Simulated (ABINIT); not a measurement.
Two runs on CsHgF3 (Pm-3m).

```xyz
5
Lattice="4.5700 0.0000 0.0000 0.0000 4.5700 0.0000 0.0000 0.0000 4.5700" Properties=species:S:1:pos:R:3 pbc="T T T"
Cs    0.0000    0.0000    0.0000
Hg    2.2850    2.2850    2.2850
F     0.0000    2.2850    2.2850
F     2.2850    0.0000    2.2850
F     2.2850    2.2850    0.0000
```

The cell and positions come from the Crystallography Open Database and are kept as given unless a step says otherwise. Spin-orbit coupling is left out unless a run names it.

The first (ABINIT, G0W0 on LDA, norm-conserving files, 2×2×2 mesh, 88 bands, screening to 106.1 eV, Godby-Needs plasmon pole) moved the gap on the mesh from 0.45 eV to 2.37 eV.

Question: What gap does the second give (ABINIT, evGW on LDA, norm-conserving files, 2×2×2 mesh, 88 bands, screening to 106.1 eV, Godby-Needs plasmon pole, carried to self-consistency)?

3.37 eV, that is +1.00 eV from the first. Updating W too weakens the screening and widens the gap further.

The 2×2×2 mesh is coarse for this cell, which bears on the long-range parts of exchange and screening.

This is the ideal cubic cell; many perovskites, halides above all, are cubic only on average, and local tilts or off-centring can widen the gap.

Wall times in the study that this comes from, which may hold more runs than are used here (ABINIT, LDA, CsHgF3, 5 atoms, cutoff 36 Ha), on shared hosts:

| run | k-mesh | bands | screening cutoff | frequencies | hardware | runs | wall time |
| --- | --- | --- | --- | --- | --- | --- | --- |
| SCF | 4×4×4 | – | – | – | 8 MPI ranks of Arm Neoverse N1 | 1 | 50 s |
| states at fixed density | 2×2×2 | 96 | – | – | 4 MPI ranks × 2 threads of Arm Neoverse N1 | 1 | 41 s |
| screening | 2×2×2 | 88 | 3.9 Ha | plasmon pole | 8 MPI ranks of Arm Neoverse N1 | 1 | 21 s |
| G0W0 self-energy | 2×2×2 | 88 | 3.9 Ha | plasmon pole | 8 MPI ranks of Arm Neoverse N1 | 1 | 9.8 s |
| screening, one cycle | 2×2×2 | 88 | 3.9 Ha | plasmon pole | 8 MPI ranks of Arm Neoverse N1 | 8 | 11 to 18 s each |
| evGW self-energy, one cycle | 2×2×2 | 88 | 3.9 Ha | plasmon pole | 8 MPI ranks of Arm Neoverse N1 | 4 | 50 to 54 s each |

Each time is that of one step. Some steps read the files of earlier runs, which need not all be listed here.

[Paths, hosts, dates, memory and timing lines, banners, echoed tables and standing remarks are left out of the program output.]

[Logs are printed without paths, hosts, clocks, repeated set-up lines and the standing remarks that a program may print on its own settings, such as how far it seeks lower states.]

[Runs of the session that timed out or met a known fault of the program may be left out.]

[Hosts, paths, dates, database ids (printed as entryN), source tags and the programs' standing remarks are cut or masked in the printed files.]

[G0W0 gaps are taken among the corrected bands and points alone; a level outside them can change the order at an edge.]

[Where the unnamed code stands beside ABINIT at settings called matched, ABINIT's density can come from a denser mesh and the files from another edition; pairs whose starting gaps differed by over 0.03 eV were left out, so agreement reads better than it is.]
